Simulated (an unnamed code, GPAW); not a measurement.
# Sn2SO (model structure): second-harmonic generation and kin

Wanted: χ(2) of Sn2SO (model structure) below and across the gap. The structure is a model built here, which may or may not match a known phase. It was built so: 1 of the 2 S atoms of the cell replaced by O in the P-1 structure of SnS. The cell is first relaxed with the unnamed code.

Program: GPAW 26.7.0. Level of theory: DFT, PBE, plane-wave PAW (GPAW data sets), scalar-relativistic, independent-particle second-harmonic generation. Results are calculated unless marked as measured.

## 1. Set-up

Symmetry: P1, No. 1, triclinic system. The conventional cell has a = 3.793 Å, b = 3.795 Å, c = 10.168 Å, α = 81.93°, β = 89.34°, γ = 89.99°. Nearest to Sn lie 1 O at 2.36 Å and 4 S at 2.69 to 2.72 Å. Nearest to Sn lie 1 S at 2.36 Å and 4 O at 2.69 to 2.72 Å. Nearest to S lie 5 Sn at 2.36 to 2.72 Å. O has 5 Sn at 2.36 to 2.72 Å nearest. 1 of the 2 S atoms of the cell replaced by O in the P-1 structure of SnS. Farther neighbours and most contacts between anions are not listed.

## 2. Relaxation

The structure was built or cut out here, so it is relaxed before any spectrum is computed.

This step: DFT, PBE, plane-wave PAW, default files, scalar-relativistic, relaxation (unnamed code).

Contents of input.yaml:

```yaml
crystal:
  lattice:
    - [3.79269186, 0.0, 0.0]
    - [0.00059044, 3.79504311, 0.0]
    - [0.11645248, 1.42677266, 10.06693218]
  atoms:
    - { symbol: Sn, position: [0.74229024, 0.69623983, 0.63437818] }
    - { symbol: Sn, position: [0.25770976, 0.30376017, 0.36562182] }
    - { symbol: S, position: [0.2469116, 0.2123543, 0.60038195] }
    - { symbol: O, position: [0.7530884, 0.7876457, 0.39961805] }
kpoints:
  mp_grid: { grid: [6, 6, 3] }
scf:
  occupations: { method: fermi_dirac, width: 0.05 }
hamiltonian:
  xc: pbe
output:
  forces: true
  stress: true
relax:
  f_tol: 0.02
  max_steps: 50
  cell: {}
```

Launch:

```sh
dft run input.yaml --threads 1 --pin off --max-ram 4096MiB --backend cpu --events-out ev --progress --plain --runs-dir out
```

Numbers of over 12 decimals in the logs are rounded to 6 here.

The log of the run:

```text
Engine: dft, aarch64-unknown-linux-gnu
Pseudopotentials: kind: paw
Pseudopotential: Sn, paw, valence charge 14, recommended cutoff 420 eV (normal), Sn.paw
Pseudopotential: S, paw, valence charge 6, recommended cutoff 420 eV (normal), S.paw
Pseudopotential: O, paw, valence charge 6, recommended cutoff 420 eV (normal), O.paw
Functional definition: PBE
  parameter kappa = 0.804
[...]
cell:  # Å, volume = 95.8486 Å³
    - [4.640905, 0.00126039, -0.176986]
    - [0.00198366, 3.666576, 0.113790]
    - [-0.326803, 1.680432, 5.697426]
  atoms:
    - { symbol: Sn, position: [0.803764, 0.632847, 0.730929] }
    - { symbol: Sn, position: [0.390739, 0.383714, 0.236254] }
    - { symbol: S, position: [0.184131, 0.166405, 0.665165] }
    - { symbol: O, position: [0.621366, 0.817034, 0.367652] }
[key lines of the parts left out:]
SCF converged after 6 iterations
Free energy (F): -13518.492423 eV
Fermi energy:    7.270291 eV
P = ⅓ Tr σ = 0.0029 GPa (0.029 kbar)
```

Run time: 14 min. Hardware: 1 thread of Arm Neoverse V1, shared host; peak memory 0.54 GiB.

Step by step (22 of 48):

| step | energy less that of the first step (eV) | largest force component (eV/Å) | pressure (GPa) | volume (Å³) |
| --- | --- | --- | --- | --- |
| 1 | 0.0000 | 2.2977 | 2.03 | 144.90 |
| 3 | -0.3015 | 0.2417 | 0.04 | 149.06 |
| 5 | -0.4626 | 0.6335 | 0.53 | 156.47 |
| 8 | -0.7614 | 0.1778 | -0.03 | 162.31 |
| 10 | -0.8122 | 0.5030 | 0.00 | 156.21 |
| 12 | -0.9219 | 0.2113 | -0.41 | 155.35 |
| 14 | -0.9367 | 0.1684 | -0.06 | 152.44 |
| 17 | -0.9455 | 0.0018 | 0.00 | 146.45 |
| 19 | -0.9508 | 0.0355 | 0.02 | 139.88 |
| 21 | -0.9629 | 0.1068 | 0.16 | 126.48 |
| 23 | -0.9668 | 0.6922 | 1.33 | 110.46 |
| 26 | -1.0067 | 0.1922 | 0.39 | 104.68 |
| 28 | -1.0712 | 0.1628 | 0.58 | 93.53 |
| 30 | -1.0851 | 0.1666 | 0.23 | 93.51 |
| 32 | -1.0328 | 0.3869 | -1.63 | 100.53 |
| 35* | -1.1172 | 0.0058 | 0.27 | 93.13 |
| 37 | -1.1253 | 0.0726 | -0.22 | 95.12 |
| 39 | -1.1279 | 0.0093 | 0.01 | 94.99 |
| 41* | -1.1323 | 0.0114 | 0.04 | 95.13 |
| 44 | -1.1322 | 0.0056 | -0.01 | 95.71 |
| 46* | -1.1330 | 0.0099 | 0.03 | 95.80 |
| 48* | -1.1330 | 0.0007 | 0.00 | 95.85 |

Relaxation steps marked * repeat the geometry before them on a plane-wave basis chosen anew for their cell, so energy and pressure can jump there. Other such steps can lie between the rows shown. Relaxation steps 13, 23, 32, 43 were tried and not accepted.

| cell as run | before | after | change |
| --- | --- | --- | --- |
| a (Å) | 3.793 | 4.644 | +22.5 % |
| b (Å) | 3.795 | 3.668 | -3.3 % |
| α (°) | 81.93 | 71.82 | -12.3 % |
| β (°) | 89.34 | 95.24 | +6.6 % |
| γ (°) | 89.99 | 90.02 | +0.0 % |

The atoms that moved most (Å, along periodic axes as changes of fractional coordinates times the final cell, across vacuum about the mean position):

| atom | dx | dy | dz | length |
| --- | --- | --- | --- | --- |
| Sn2 | 0.629 | 0.236 | -0.209 | 0.703 |
| O4 | -0.624 | 0.174 | 0.250 | 0.694 |
| Sn1 | 0.285 | -0.230 | -0.011 | 0.366 |
| S3 | -0.289 | -0.179 | -0.031 | 0.342 |

Final coordinates:

```cif
data_structure
_symmetry_space_group_name_H-M 'P 1'
_symmetry_Int_Tables_number 1
_cell_length_a 4.6443
_cell_length_b 3.6683
_cell_length_c 5.9491
_cell_angle_alpha 71.819
_cell_angle_beta 95.239
_cell_angle_gamma 90.021
_cell_volume 95.85
loop_
_atom_site_label
_atom_site_type_symbol
_atom_site_fract_x
_atom_site_fract_y
_atom_site_fract_z
_atom_site_occupancy
Sn1 Sn 0.80376 0.63285 0.73093 1
Sn2 Sn 0.39074 0.38371 0.23625 1
S3 S 0.18413 0.16640 0.66517 1
O4 O 0.62137 0.81703 0.36765 1
```

The relaxation ends with a largest force component of 7.5e-4 eV/Å.

## 3. Ground state

The self-consistent density comes first; it also tells whether there is a gap, which decides the occupations and the need for a Drude term.

This step: DFT, PBE, plane-wave PAW (GPAW data sets), scalar-relativistic, ground state (GPAW 26.7.0).

Contents of gs.py:

```python
from ase import Atoms
from ase.dft.bandgap import bandgap
from gpaw import GPAW, PW, FermiDirac

atoms = Atoms(['Sn', 'Sn', 'S', 'O'],
              cell=[[4.640904974800, 0.001260388200, -0.176986189800],
                    [0.001983658000, 3.666575662000, 0.113790007500],
                    [-0.326803450900, 1.680431545300, 5.697425566900]],
              scaled_positions=[[0.803763886200, 0.632847288600, 0.730929018000],
                                [0.390738987800, 0.383713563700, 0.236253897100],
                                [0.184131311000, 0.166404855000, 0.665165489800],
                                [0.621365815000, 0.817034292800, 0.367651595100]],
              pbc=[True, True, True])
atoms.calc = GPAW(mode=PW(500), xc='PBE', kpts={'size': (5, 7, 4), 'gamma': True},
                  occupations=FermiDirac(0.05), maxiter=150, txt='gs.txt')
print('energy (eV)', atoms.get_potential_energy())
print('Fermi level (eV)', atoms.calc.get_fermi_level())
print('valence electrons', atoms.calc.get_number_of_electrons())
print('gap (eV)', bandgap(atoms.calc, output=None)[0])
print('direct gap (eV)', bandgap(atoms.calc, direct=True, output=None)[0])
atoms.calc.write('gs.gpw')
```

Launch:

```sh
OMP_NUM_THREADS=1 python gs.py
```

The log of the run:

```text
__  _  _
 | _ |_)|_||  |
 |__||  | ||/\| - 26.7.0

Versions:
  Python: 3.12.14
  ASE:    3.29.0
  Numpy:  2.5.5
  Scipy:  1.18.1
  Libxc:  7.0.0

Input parameters:
  mode=PW(ecut=500.0),
  kpts=MonkhorstPack(size=(5, 7, 4), gamma=True),
  maxiter=150,
  occupations=Occupations(name='fermi-dirac', width=0.05, fixmagmom=False),
  xc=XC(name='PBE')

Diagonalizing LCAO Hamiltonian
Converting LCAO to pw mode

[...]
|         12 |        -2.373 |     2.000 |
|         13 |        -0.838 |     2.000 |
[...]
|         24 |         9.624 |     0.000 |
|         25 |        11.767 |     0.000 |

Gap: 1.210 eV
Transition (v -> c):
  (s=0, k=13, n=19, [0.00, 0.43, 0.25]) -> (s=0, k=13, n=20, [0.00, 0.43, 0.25])
No difference between direct/indirect transitions

--- standard output ---
energy (eV) -20.041385
Fermi level (eV) 4.915408
valence electrons 40.0
gap (eV) 1.210442
direct gap (eV) 1.210442
[key lines of the parts left out:]
Converged in 10 steps
Free energy:     -20.041386
dipole moment: (0.804667, -2.993446, -0.760066)  # |e|*Ang
```

Read-outs, printed or worked out from the files:

```
energy                 : -20.04 eV
Fermi energy           : 4.915 eV
gap on the k-mesh      : 1.210 eV
direct gap on the mesh : 1.210 eV
electrons              : 40
```

There is a gap, 1.21 eV on this mesh (points off the mesh can give less).

## 4. Momentum matrix elements

Second-order sums need momentum matrix elements between all pairs of bands on a mesh that isn't folded by the point group.

This step: DFT, PBE, plane-wave PAW (GPAW data sets), scalar-relativistic, bands at fixed density, momentum matrix elements (GPAW 26.7.0).

Contents of nlo.py:

```python
from ase.dft.bandgap import bandgap
from gpaw import GPAW, FermiDirac
from gpaw.nlopt.matrixel import make_nlodata

calc = GPAW('gs.gpw').fixed_density(kpts={'size': (6, 8, 6), 'gamma': False}, nbands=46, convergence={'bands': 40},
                                    occupations=FermiDirac(0.001), symmetry={'point_group': False, 'time_reversal': True}, txt='nlo.txt')
print('gap (eV)', bandgap(calc, output=None)[0])
print('direct gap (eV)', bandgap(calc, direct=True, output=None)[0])
print('top band over the Fermi level (eV)', min(calc.get_eigenvalues(kpt=k)[39] for k in range(len(calc.get_ibz_k_points()))) - calc.get_fermi_level())
calc.write('nlo.gpw', mode='all')
make_nlodata('nlo.gpw', ni=8, nf=40).write('mml.npz')
```

Launch:

```sh
OMP_NUM_THREADS=1 python nlo.py
```

The log of the run:

```text
Diagonalizing LCAO Hamiltonian
Converting LCAO to pw mode
convergence criteria:
- Maximum integral of absolute [eigenst]ate change: 4e-08 eV^2 / valence electron
maximum number of iterations: 150

SCF iterations
|iter     |      energy | eigst |  dens |
|iter:   1||             | +3.00 |       |
|iter:   2||             | +1.65 |       |
|iter:   3||             | +0.89 |       |
[...]
|iter:  12||             | -6.11 |       |
|iter:  13||             | -6.84 |       |
|iter:  14||             | -7.42c|       |
SCF steps: 14
  __  _  _
 | _ |_)|_||  |
[...]
Versions:
  Python: 3.12.14
  ASE:    3.29.0
  Numpy:  2.5.5
  Scipy:  1.18.1
  Libxc:  7.0.0

Input parameters:
  mode=PW(ecut=500.0),
  convergence={'bands': 40},
  gpts=array([24, 20, 32]),
  kpts=MonkhorstPack(size=(6, 8, 6), gamma=False),
  maxiter=150,
  nbands=46,
  occupations=Occupations(name='fermi-dirac', width=0.001, fixmagmom=False),
  parallel={},
  symmetry=Symmetry(point_group=False),
  xc=XC(name='PBE')

--- standard output ---
gap (eV) 1.377419
direct gap (eV) 1.377419
top band over the Fermi level (eV) 15.396062
Calculating momentum matrix elements for spin channel 0.
```

This step gave:

```
direct gap on the mesh : 1.377 eV
```

## 5. Second-harmonic generation

χ(2) couples two photons to one and vanishes in a crystal with a centre of inversion.

This step: DFT, PBE, plane-wave PAW (GPAW data sets), scalar-relativistic, independent-particle second-harmonic generation (GPAW 26.7.0).

Contents of shg.py:

```python
import numpy as np
from gpaw.mpi import world
from gpaw.nlopt.basic import NLOData
from gpaw.nlopt.shg import get_shg

nlodata = NLOData.load('mml.npz', comm=world)
w = np.linspace(0.05, 6, 121)
for pol in ['xxx', 'xxy', 'xxz']:
    x = get_shg(nlodata, freqs=w, eta=0.05, pol=pol, eshift=0, gauge='lg', out_name=f'shg_{pol}.npy')
    np.savetxt(f'shg_{pol}.txt', np.c_[w, x[1].real * 1e12, x[1].imag * 1e12], fmt='%.5g', header='eV, Re and Im chi(2) in pm/V')
```

Launch:

```sh
OMP_NUM_THREADS=1 python shg.py
```

The log of the run:

```text

--- standard output ---
Calculating SHG spectrum (in 1 cores).
Calculation in the lg gauge for element xxx.

Calculating SHG spectrum (in 1 cores).
Calculation in the lg gauge for element xxy.

Calculating SHG spectrum (in 1 cores).
Calculation in the lg gauge for element xxz.
```

This step gave:

* largest chi(2) component at low energy: 74.41 pm/V
* largest chi(2) at a resonance: 1658 pm/V

Sum at mesh points, not converged in k. The |χ(2)(−2ω;ω,ω)| by pump photon energy:

| pump photon energy (eV) | xxx (pm/V) | xxy (pm/V) | xxz (pm/V) |
| --- | --- | --- | --- |
| 0.25 | 82.6 | 4.81 | 46.6 |
| 0.50 | 115 | 11.0 | 84.6 |
| 0.75 | 475 | 31.8 | 226 |
| 1.00 | 877 | 8.60 | 396 |
| 1.25 | 1164 | 81.9 | 650 |
| 1.50 | 669 | 201 | 673 |
| 1.75 | 1650 | 271 | 1189 |
| 2.00 | 165 | 60.4 | 647 |
| 2.25 | 456 | 54.0 | 82.9 |
| 2.50 | 566 | 42.5 | 264 |
| 2.75 | 380 | 30.9 | 76.9 |
| 3.00 | 354 | 62.6 | 162 |
| 3.25 | 439 | 46.3 | 331 |
| 3.50 | 170 | 39.4 | 178 |
| 3.75 | 108 | 25.0 | 27.5 |
| 4.00 | 23.1 | 29.7 | 41.4 |
| 4.25 | 60.1 | 9.82 | 63.8 |
| 4.50 | 89.1 | 30.4 | 20.3 |
| 4.75 | 140 | 38.5 | 33.3 |
| 5.00 | 41.0 | 20.0 | 36.3 |
| 5.25 | 26.9 | 25.4 | 37.9 |
| 5.50 | 41.8 | 9.99 | 10.6 |
| 5.75 | 10.4 | 7.78 | 57.9 |
| 6.00 | 86.3 | 24.7 | 24.1 |

## 6. Shift current

The shift current is the intrinsic part of the bulk photovoltaic effect.

This step: DFT, PBE, plane-wave PAW (GPAW data sets), scalar-relativistic, independent-particle shift current (GPAW 26.7.0).

Contents of shift.py:

```python
import numpy as np
from gpaw.mpi import world
from gpaw.nlopt.basic import NLOData
from gpaw.nlopt.shift import get_shift

nlodata = NLOData.load('mml.npz', comm=world)
w = np.linspace(0.0, 8, 121)
for pol in ['xxx', 'xxy', 'xxz']:
    x = get_shift(nlodata, freqs=w, eta=0.2, pol=pol, eshift=0, Etol=0.01, out_name=f'shift_{pol}.npy')
    np.savetxt(f'shift_{pol}.txt', np.c_[w, x[1].real * 1e6], fmt='%.5g', header='eV, sigma in uA/V^2')
```

Launch:

```sh
OMP_NUM_THREADS=1 python shift.py
```

The log of the run:

```text

--- standard output ---
Calculating shift current (in 1 cores).
Calculation for element xxx.

Calculating shift current (in 1 cores).
Calculation for element xxy.

Calculating shift current (in 1 cores).
Calculation for element xxz.
```

Numbers from this step:

```
largest shift conductivity in size : 30.91 uA/V²
```

Sum at mesh points, not converged in k. Table of shift-current conductivity by photon energy; values in uA/V²:

| photon energy (eV) | xxx | xxy | xxz |
| --- | --- | --- | --- |
| 0.0 | 0 | 0 | 0 |
| 0.5 | -0.388 | 0.00884 | -0.139 |
| 1.0 | -1.15 | 0.0179 | -0.150 |
| 1.5 | -6.04 | -0.447 | 0.716 |
| 2.0 | -28.9 | -0.0575 | -11.5 |
| 2.5 | -15.8 | 1.39 | -16.0 |
| 3.0 | 16.1 | 2.51 | 0.246 |
| 3.5 | 20.2 | 0.473 | -6.72 |
| 4.0 | 8.52 | -0.538 | -9.34 |
| 4.5 | 5.70 | 0.485 | -10.1 |
| 5.0 | 6.31 | 0.0897 | -9.70 |
| 5.5 | -0.0585 | -0.254 | -6.96 |
| 6.0 | -1.91 | -2.42 | -7.38 |
| 6.5 | -4.07 | -0.950 | -5.04 |
| 7.0 | -3.22 | -0.493 | -4.57 |
| 7.5 | -1.55 | -0.111 | -4.19 |
| 8.0 | -0.241 | -0.121 | -3.90 |

## 7. What came out

```
largest chi(2) component at low energy (second-harmonic generation, xxx) : 74.4 pm/V
largest shift conductivity in size (shift current)                       : 30.9 uA/V²
```

What this shows: The largest component at low energy is 74.4 pm/V; the highest resonance of the components run reaches 1658 pm/V on the program's fine grid, a height that hangs on mesh and broadening. Heights and fine structure depend on the k-mesh and the broadening typed. These are independent-particle sums without local fields or excitons, and a gap that is too small makes χ(2) too large. Second-order sums converge slowly in k, and this mesh is coarse, so single components can be off by a large factor.

[Machine, clock and banner lines and Python warnings are left out of the logs.]

[Logs are printed without paths, hosts, clocks, repeated set-up lines and the standing remarks that a program may print on its own settings, such as how far it seeks lower states.]

[Hosts, paths, dates, database ids (printed as entryN), source tags and the programs' standing remarks are cut or masked in the printed files.]
